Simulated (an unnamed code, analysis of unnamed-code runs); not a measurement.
# Charge state +1 of Al_i (6-fold void) in SrAl2S4 (Cccm)

One charge state (+1) of a self-interstitial in SrAl2S4 (Cccm), run in a cell of 56 host atoms with 1 Al put in.

Method: plane-wave PAW DFT, PBEsol; relaxation and single points of a defect supercell at fixed charge in a uniform background, in the unnamed code.

### 1. The structure

The cell holds 57 atoms: 8 Sr, 17 Al and 32 S. Cell: a = 14.695 Å, b = 11.978 Å, c = 11.937 Å, α = 75.8°, β = 52.2°, γ = 52.0°. It derives from SrAl2S4 (space group Cccm). Nearest the centre at fractional (0.111, 0.111, 0.889): Al57 at 0.00 Å, S30 at 2.94 Å, S27 at 2.94 Å, Sr3 at 2.97 Å, Sr2 at 2.97 Å, S46 at 3.04 Å, S45 at 3.04 Å, S44 at 3.21 Å. The cell carries charge +1.

Screening for the image-charge correction: ε∞ = (5.15, 4.65, 4.64), ε0 = (9.32, 8.46, 7.92), from a response run on this crystal (DFPT, PBEsol) at that run's own cell.

The cell's shortest repeat is 11.8 Å.

### 2. Relaxation, PBEsol

Random displacements of about 0.05 Å break the site symmetry at the start, so that the relaxation can reach a distorted minimum if there is one. Forces are taken at the zone centre alone. The cell holds 1 electron fewer than the neutral one, with a uniform background that keeps it neutral on the whole.

File qp1.relax_smeared/input.yaml:

```yaml
crystal:
  lattice:
    - [0.0, 10.36681709, 10.41477452]
    - [5.91708563, 0.0, 10.41477452]
    - [5.91708563, 10.36681709, 0.0]
  atoms:
    - { symbol: Sr, position: [0.375, 0.875, 0.125] }
    - { symbol: Sr, position: [0.375, 0.875, 0.625] }
    - { symbol: Sr, position: [0.875, 0.375, 0.125] }
    - { symbol: Sr, position: [0.875, 0.375, 0.625] }
    - { symbol: Sr, position: [0.125, 0.625, 0.375] }
    - { symbol: Sr, position: [0.125, 0.625, 0.875] }
    - { symbol: Sr, position: [0.625, 0.125, 0.375] }
    - { symbol: Sr, position: [0.625, 0.125, 0.875] }
    - { symbol: Al, position: [0.11860939, 0.88139061, 0.11981368] }
    - { symbol: Al, position: [0.11860939, 0.88139061, 0.61981368] }
    - { symbol: Al, position: [0.61860939, 0.38139061, 0.11981368] }
    - { symbol: Al, position: [0.61860939, 0.38139061, 0.61981368] }
    - { symbol: Al, position: [0.38139061, 0.61860939, 0.38018632] }
    - { symbol: Al, position: [0.38139061, 0.61860939, 0.88018632] }
    - { symbol: Al, position: [0.88139061, 0.11860939, 0.38018632] }
    - { symbol: Al, position: [0.88139061, 0.11860939, 0.88018632] }
    - { symbol: Al, position: [0.36981368, 0.13018632, 0.36860939] }
    - { symbol: Al, position: [0.36981368, 0.13018632, 0.86860939] }
    - { symbol: Al, position: [0.86981368, 0.63018632, 0.36860939] }
    - { symbol: Al, position: [0.86981368, 0.63018632, 0.86860939] }
    - { symbol: Al, position: [0.13018632, 0.36981368, 0.13139061] }
    - { symbol: Al, position: [0.13018632, 0.36981368, 0.63139061] }
    - { symbol: Al, position: [0.63018632, 0.86981368, 0.13139061] }
    - { symbol: Al, position: [0.63018632, 0.86981368, 0.63139061] }
    - { symbol: S, position: [0.32363615, 0.67636385, 0.09106717] }
    - { symbol: S, position: [0.32363615, 0.67636385, 0.59106717] }
    - { symbol: S, position: [0.82363615, 0.17636385, 0.09106717] }
    - { symbol: S, position: [0.82363615, 0.17636385, 0.59106717] }
    - { symbol: S, position: [0.17636385, 0.82363615, 0.40893283] }
    - { symbol: S, position: [0.17636385, 0.82363615, 0.90893283] }
    - { symbol: S, position: [0.67636385, 0.32363615, 0.40893283] }
    - { symbol: S, position: [0.67636385, 0.32363615, 0.90893283] }
    - { symbol: S, position: [0.34106717, 0.15893283, 0.07363615] }
    - { symbol: S, position: [0.34106717, 0.15893283, 0.57363615] }
    - { symbol: S, position: [0.84106717, 0.65893283, 0.07363615] }
    - { symbol: S, position: [0.84106717, 0.65893283, 0.57363615] }
    - { symbol: S, position: [0.15893283, 0.34106717, 0.42636385] }
    - { symbol: S, position: [0.15893283, 0.34106717, 0.92636385] }
    - { symbol: S, position: [0.65893283, 0.84106717, 0.42636385] }
    - { symbol: S, position: [0.65893283, 0.84106717, 0.92636385] }
    - { symbol: S, position: [0.41743096, 0.91743096, 0.33256904] }
    - { symbol: S, position: [0.41743096, 0.91743096, 0.83256904] }
    - { symbol: S, position: [0.91743096, 0.41743096, 0.33256904] }
    - { symbol: S, position: [0.91743096, 0.41743096, 0.83256904] }
    - { symbol: S, position: [0.08256904, 0.08256904, 0.16743096] }
    - { symbol: S, position: [0.08256904, 0.08256904, 0.66743096] }
    - { symbol: S, position: [0.58256904, 0.58256904, 0.16743096] }
    - { symbol: S, position: [0.58256904, 0.58256904, 0.66743096] }
    - { symbol: S, position: [0.08256904, 0.58256904, 0.16743096] }
    - { symbol: S, position: [0.08256904, 0.58256904, 0.66743096] }
    - { symbol: S, position: [0.58256904, 0.08256904, 0.16743096] }
    - { symbol: S, position: [0.58256904, 0.08256904, 0.66743096] }
    - { symbol: S, position: [0.41743096, 0.41743096, 0.33256904] }
    - { symbol: S, position: [0.41743096, 0.41743096, 0.83256904] }
    - { symbol: S, position: [0.91743096, 0.91743096, 0.33256904] }
    - { symbol: S, position: [0.91743096, 0.91743096, 0.83256904] }
    - { symbol: Al, position: [0.110877, 0.110877, 0.889123] }
  host:
    repeats: [1, 1, 1]
    atoms:
      - { symbol: Sr, position: [0.375, 0.875, 0.125] }
      - { symbol: Sr, position: [0.375, 0.875, 0.625] }
      # ... 54 more atoms of the perfect host
total_charge: 1
basis:
  ecutwfc: 420
  xc_grid: 2
hamiltonian:
  xc: pbesol
kpoints:
  mp_grid: { grid: [1, 1, 1] }
scf:
  occupations: { method: fermi_dirac, width: 0.01 }
  max_iter: 80
output:
  forces: true
  charged_corrections:
    epsilon: [5.15, 4.65, 4.64]
    static_epsilon: [9.32, 8.46, 7.92]
    defect_position: [0.110877, 0.110877, 0.889123]
relax:
  f_tol: 0.01
  max_steps: 80
  random_displacement: { amplitude: 0.05, seed: 4301 }
checkpoint:
  write: "../qp1.relax_smeared.run"
  compress: false
  write_wavefunctions: true
  write_every: 100000
```

The run is started by

```bash
dft run input.yaml --threads 4 --pin off --max-ram 7536MiB --backend cpu --events-out ev --progress --plain --runs-dir out
```

Numbers of over 12 decimals in the logs are rounded to 6 here.

Output:

```text
[... repeated set-up lines and file paths are left out, and long positions are rounded to six places ...]
Engine: dft, aarch64-unknown-linux-gnu
Pseudopotentials: kind: paw
Pseudopotential: Sr, paw, valence charge 10, recommended cutoff 420 eV (normal), Sr.paw
Pseudopotential: Al, paw, valence charge 3, recommended cutoff 420 eV (normal), Al.paw
Pseudopotential: S, paw, valence charge 6, recommended cutoff 420 eV (normal), S.paw
Functional definition: PBEsol
  exchange = pbesol_x
  correlation = pbesol_c
Crystal: 57 atoms, lattice volume = 1277.713 Å³
Basis set: ecut = 420 eV, 24919 PW (Γ), exchange–correlation on 200×162×160 points (8 copies of the dense FFT grid, shifted against one another)
Bands: 218, of which v1, the nominal top of the filled ones, is band 161 counted from 1 (160 counted from 0)
Symmetry: 1 space group operations
k-points: 1
Non-local potential: Sr, projectors of the file, l = 0: 3, l = 1: 2, l = 2: 2
Non-local potential: Al, projectors of the file, l = 0: 2, l = 1: 2, l = 2: 1
Non-local potential: S, projectors of the file, l = 0: 2, l = 1: 2, l = 2: 2
PAW form: soft (Blöchl's): semilocal exchange-correlation on the pseudo side does not see the compensation charge
PAW frozen core: Sr, regenerated for the run's functional, and the local potential with it (the file was generated under x = pbe(κ = 0.804, μ = 0.219515), c = pbe(β = 0.066725))
PAW frozen core: Al, regenerated for the run's functional, and the local potential with it (the file was generated under x = pbe(κ = 0.804, μ = 0.219515), c = pbe(β = 0.066725))
PAW frozen core: S, regenerated for the run's functional, and the local potential with it (the file was generated under x = pbe(κ = 0.804, μ = 0.219515), c = pbe(β = 0.066725))
PAW one-centre angular grid: Sr, 110 points (default); XC on 64 Gauss nodes
PAW one-centre angular grid: Al, 110 points (default); XC on 64 Gauss nodes
PAW one-centre angular grid: S, 110 points (default); XC on 64 Gauss nodes
Initial density: superposition of atomic densities (neutral atoms scaled as one to the charged cell's electrons: chi_scale 0, normalization atom), corrected by the library's trained network
Initial wavefunctions: pseudopotential atomic-orbital guess
Functional: x = pbesol(κ = 0.804, μ = 0.123457), c = pbesol(β = 0.046)
SCF iter   1: F=—  HF=-65258.117253 eV  |F-HF|=—  |Δ(HF+E_count)|=         —  Δρ=3.64e-3  dr2=4.24e-1  ethr=1.77e-3  ⟨swp⟩=8.0  Hψ=1175  notcnv=0  defer=42
preconditioner: auto → Resta (q_TF=auto, 2.168 Å⁻¹)  ε∞=3.6  [insulator: Δε(μ)=2.598 eV  Ē_g=11.293 eV  σ=0.010 eV  W_gap=1.00  n_scr=192 (ndim 8)  ℏωp=18.2 eV  f_vac=0.032  D(μ)=0.00/eV (n_scr^D=0)  ε∞_Penn≈3.6]
SCF iter   2: F=—  HF=-65258.004732 eV  |F-HF|=—  |Δ(HF+E_count)|=   1.13e-1  Δρ=1.70e-3  dr2=8.00e-2  ethr=1.32e-4  ⟨swp⟩=4.0  Hψ=414  notcnv=0  defer=52
SCF iter   3: F=—  HF=-65257.984686 eV  |F-HF|=—  |Δ(HF+E_count)|=   2.00e-2  Δρ=4.67e-4  dr2=4.09e-3  ethr=2.48e-5  ⟨swp⟩=4.0  Hψ=330  notcnv=0  defer=52
SCF iter   4: F=—  HF=-65257.984244 eV  |F-HF|=—  |Δ(HF+E_count)|=   4.41e-4  Δρ=1.11e-4  dr2=2.76e-4  ethr=1.27e-6  ⟨swp⟩=3.0  Hψ=333  notcnv=0  defer=52
SCF iter   5: F=—  HF=-65257.985470 eV  |F-HF|=—  |Δ(HF+E_count)|=   1.23e-3  Δρ=3.41e-5  dr2=3.37e-5  ethr=8.58e-8  ⟨swp⟩=2.0  Hψ=292  notcnv=0  defer=52
SCF iter   6: F=—  HF=-65257.985482 eV  |F-HF|=—  |Δ(HF+E_count)|=   1.13e-5  Δρ=1.15e-5  dr2=4.33e-6  ethr=1.05e-8  ⟨swp⟩=2.0  Hψ=276  notcnv=0  defer=52
SCF iter   7: F=-65257.985490 eV  HF=-65257.985489 eV  |F-HF|=1.01e-6  |Δ(HF+E_count)|=   7.28e-6  Δρ=4.39e-6  dr2=7.11e-7  ethr=7.76e-10  ⟨swp⟩=4.0  Hψ=690  notcnv=0
SCF 1 converged in 7 iterations: F = -65257.985490 eV  dr2 = 7.11e-7
  greatest PAW one-centre occupation: 0.986 electrons in one spin orbital (limit 2), on the Sr atom at site 6 (counted from 0), in its partial waves of l = 0
relax step   1: F+E_penalty+E_count = -65257.98549001 eV  Δ(F+E_penalty+E_count) = +0.000e0 eV  max|allowed force component| = 1.366e0 eV/Å  Δτ_max = 0.0000 Å  (7 SCF iters, dr2 threshold 2.50e-6 eV, accepted)
[... the SCF cycles and remarks between the steps are left out from here to the last step ...]
relax step   2: F+E_penalty+E_count = -65258.89568031 eV  Δ(F+E_penalty+E_count) = -9.102e-1 eV  max|allowed force component| = 5.541e-1 eV/Å  Δτ_max = 0.1950 Å  (5 SCF iters, dr2 threshold 1.00e-4 eV, accepted)
relax step   3: F+E_penalty+E_count = -65259.06267678 eV  Δ(F+E_penalty+E_count) = -1.670e-1 eV  max|allowed force component| = 3.188e-1 eV/Å  Δτ_max = 0.2000 Å  (6 SCF iters, dr2 threshold 1.92e-5 eV, accepted)
relax step   4: F+E_penalty+E_count = -65259.11450118 eV  Δ(F+E_penalty+E_count) = -5.182e-2 eV  max|allowed force component| = 5.434e-2 eV/Å  Δτ_max = 0.0846 Å  (5 SCF iters, dr2 threshold 1.67e-5 eV, accepted)
relax step   5: F+E_penalty+E_count = -65259.11773097 eV  Δ(F+E_penalty+E_count) = -3.230e-3 eV  max|allowed force component| = 2.002e-2 eV/Å  Δτ_max = 0.0149 Å  (6 SCF iters, dr2 threshold 1.85e-7 eV, accepted)
SCF iter   1: F=—  HF=-65259.118098 eV  |F-HF|=—  |Δ(HF+E_count)|=         —  Δρ=3.35e-4  dr2=2.04e-3  ethr=4.74e-6  ⟨swp⟩=6.0  Hψ=584  notcnv=0  defer=52
SCF iter   2: F=—  HF=-65259.117771 eV  |F-HF|=—  |Δ(HF+E_count)|=   3.27e-4  Δρ=1.74e-4  dr2=4.31e-4  ethr=6.34e-7  ⟨swp⟩=3.0  Hψ=404  notcnv=0  defer=52
SCF iter   3: F=—  HF=-65259.117673 eV  |F-HF|=—  |Δ(HF+E_count)|=   9.80e-5  Δρ=3.46e-5  dr2=1.66e-5  ethr=1.34e-7  ⟨swp⟩=2.0  Hψ=319  notcnv=0  defer=52
SCF iter   4: F=—  HF=-65259.118823 eV  |F-HF|=—  |Δ(HF+E_count)|=   1.15e-3  Δρ=7.90e-6  dr2=1.12e-6  ethr=5.14e-9  ⟨swp⟩=2.0  Hψ=245  notcnv=0  defer=52
SCF iter   5: F=—  HF=-65259.118823 eV  |F-HF|=—  |Δ(HF+E_count)|=   2.68e-7  Δρ=2.41e-6  dr2=1.07e-7  ethr=3.11e-11  ⟨swp⟩=5.0  Hψ=798  notcnv=0
SCF iter   6: F=-65259.118823 eV  HF=-65259.118823 eV  |F-HF|=6.55e-9  |Δ(HF+E_count)|=   6.01e-8  Δρ=7.12e-7  dr2=1.44e-8  ethr=3.11e-11  ⟨swp⟩=4.0  Hψ=606  notcnv=0
SCF 6 converged in 6 iterations: F = -65259.118823 eV  dr2 = 1.44e-8
relax step   6: F+E_penalty+E_count = -65259.11882299 eV  Δ(F+E_penalty+E_count) = -1.092e-3 eV  max|allowed force component| = 6.859e-3 eV/Å  Δτ_max = 0.0197 Å  (6 SCF iters, accepted)
NSCF: frozen V_eff on 1 k-points
the band table was solved once a step of the walk had ended and its energy, with any forces and stress, was formed, with the checks that follow a solve (1100 applications of the Hamiltonian). They found nothing against the state; [...]
SCF converged after 6 iterations
Free energy (F): -65259.118823 eV
Harris-Foulkes:  -65259.118823 eV  (|F-HF|=6.55e-9)
Internal energy: -65259.118823 eV  (E = F + TS)
E sigma→0 (E₀):  -65259.118823 eV
Fermi energy:    6.706534 eV
--- Per-component energies (eV) ---
  E_band       = -930.330988
  E_kinetic    = 5792.271592
  E_local      = -10115.416377  (includes V_loc(G=0)·N_el)
  E_nonlocal   = 2712.393983
  E_hartree    = 2917.737279
  E_xc         = -5131.368979
  E_vxc        = -4599.913531  (∫ρ·V_xc dr)
  E_paw        = -47581.279688  (= ΣΔE_a)
  E_vpaw       = -555.140293  (= ΣTr[D̂ρ^β])
  E_aug_tail   = -0.000002  (compensation charges beyond the density's cutoff)
  E_ewald      = -13856.839152
  E_core_change = 3.382520  (= ΣΔE_core)
  E_smearing   = -0.000000  (= −TS)
  E_closure    = 0.000000  (closes the sum)
  E_deformation_potential = 12.483213  (in the stress; not in F)
  Σ components = -65259.118823   (vs F -65259.118823, Δ=0.00e0)
--- Forces (eV/Å), atoms counted from 1 ---
  atom   1  Sr    -0.00096324     0.00000419    -0.00047505
  atom   2  Sr     0.00444032    -0.00125218    -0.00141663
  atom   3  Sr    -0.00685978     0.00117373     0.00064516
  [... 12 atoms left out ...]
  atom  16  Al    -0.00011099    -0.00042464     0.00546764
  [... 10 atoms left out ...]
  atom  27  S      0.00167478    -0.00162635    -0.00330938
  [... 2 atoms left out ...]
  atom  30  S      0.00200455     0.00105651    -0.00341184
  [... 11 atoms left out ...]
  atom  42  S     -0.00143138    -0.00221496    -0.00005909
  [... 1 atom left out ...]
  atom  44  S      0.00110059    -0.00028329    -0.00179981
  atom  45  S      0.00021274    -0.00130238    -0.00193667
  atom  46  S     -0.00302536     0.00321904    -0.00245655
  [... 10 atoms left out ...]
  atom  57  Al     0.00426222     0.00063113     0.00434301
  max |Σ_I F_I| component: 3.13e-5 eV/Å
--- Charged-cell corrections in eV (Makov–Payne, q = +1.000 e, ε = [9.320, 8.460, 7.920]) ---
  F (periodic)     = -65259.118823  (uncorrected; the corrections below are reported, never added to it)
  E_corr1          = +0.223219  (monopole, q²α_M/2ε̄L, of the cell on which ε is isotropic)
  F Makov-Payne    = -65258.895604  (F + E_corr1; no measured alignment; for a localised charge, not one spread in a band: unchecked)
  no potential alignment in this run, which stands beside a crystal: run the host's input off dft write-host-input, and read the two finished runs by dft place-levels (neither reads a slab, a wire or a sheet, whose cell leaves a vacuum)
--- Band table (eV) ---
  k-point 0: bands = ["-28.8758", "-28.8706", "-28.8693", "-28.8537", [... 210 left out ...] "10.7920", "10.8159", "10.8303", "10.8742"]
--- Relaxed structure (6 steps of the walk, 6 accepted, 0 SCFs on fresh bases) ---
  F+E_penalty+E_count = -65259.11882299 eV   max|allowed force component| = 6.859e-3 eV/Å
  atoms:
    - { symbol: Sr, position: [0.376333, 0.875260, 0.122307] }
    - { symbol: Sr, position: [0.397492, 0.858347, 0.601083] }
    - { symbol: Sr, position: [0.856696, 0.399294, 0.143222] }
    [... 12 atoms left out ...]
    - { symbol: Al, position: [0.876113, 0.117832, 0.879645] }
    [... 10 atoms left out ...]
    - { symbol: S, position: [0.830463, 0.174100, 0.085231] }
    [... 2 atoms left out ...]
    - { symbol: S, position: [0.173808, 0.830499, 0.911797] }
    [... 11 atoms left out ...]
    - { symbol: S, position: [0.415476, 0.918785, 0.830470] }
    [... 1 atom left out ...]
    - { symbol: S, position: [0.917878, 0.416476, 0.836229] }
    - { symbol: S, position: [0.080311, 0.081919, 0.162989] }
    - { symbol: S, position: [0.082913, 0.080213, 0.673639] }
    [... 10 atoms left out ...]
    - { symbol: Al, position: [0.105673, 0.099835, 0.901101] }
```

Run time: 27 s. Hardware: 4 threads of Arm Neoverse V2, shared host; peak memory 1.4 GiB; 1.7 min of CPU time.

Relaxation path:

| step | energy less that of the first step (eV) | largest force component (eV/Å) |
| --- | --- | --- |
| 1 | 0.0000 | 1.3662 |
| 2 | -0.9102 | 0.5541 |
| 3 | -1.0772 | 0.3188 |
| 4 | -1.1290 | 0.0543 |
| 5 | -1.1322 | 0.0200 |
| 6 | -1.1333 | 0.0069 |

The atoms that moved most (Å, from the sites as typed, ahead of the random displacement, the mean shift of all atoms taken out):

| atom | dx | dy | dz | length |
| --- | --- | --- | --- | --- |
| Sr3 | 0.249 | -0.003 | 0.061 | 0.257 |
| Sr2 | -0.242 | -0.017 | 0.059 | 0.250 |
| Al57 | 0.003 | 0.068 | -0.171 | 0.184 |
| Al9 | 0.006 | 0.079 | -0.087 | 0.118 |
| Al16 | -0.010 | -0.063 | -0.064 | 0.091 |
| S45 | -0.032 | -0.072 | -0.032 | 0.085 |
| S46 | 0.020 | 0.065 | -0.022 | 0.072 |
| S30 | 0.055 | 0.001 | 0.043 | 0.070 |

The largest force component ends at 0.0069 eV/Å, within the tolerance of 0.01 eV/Å. The energy fell by 1.13 eV, counted from the randomly displaced start.

Neighbours of Al57 at the end:

| atom | distance (Å) |
| --- | --- |
| S30 | 2.720 |
| S27 | 2.758 |
| S45 | 2.881 |
| S46 | 3.010 |
| S42 | 3.188 |
| Sr2 | 3.248 |
| Sr3 | 3.248 |
| S44 | 3.299 |
| Al9 | 3.335 |

(Part 1 of 2 ends here.)

[Logs are printed without paths, hosts, clocks, repeated set-up lines and the standing remarks that a program may print on its own settings, such as how far it seeks lower states.]

[Hosts, paths, dates, database ids (printed as entryN), source tags and the programs' standing remarks are cut or masked in the printed files.]

[A defect's name tells the site on which it was built; relaxed atoms can leave that site.]

[For some hosts the program warned that the k-mesh of the response run may be too coarse for force constants and the static dielectric constant; such warnings are not shown here.]
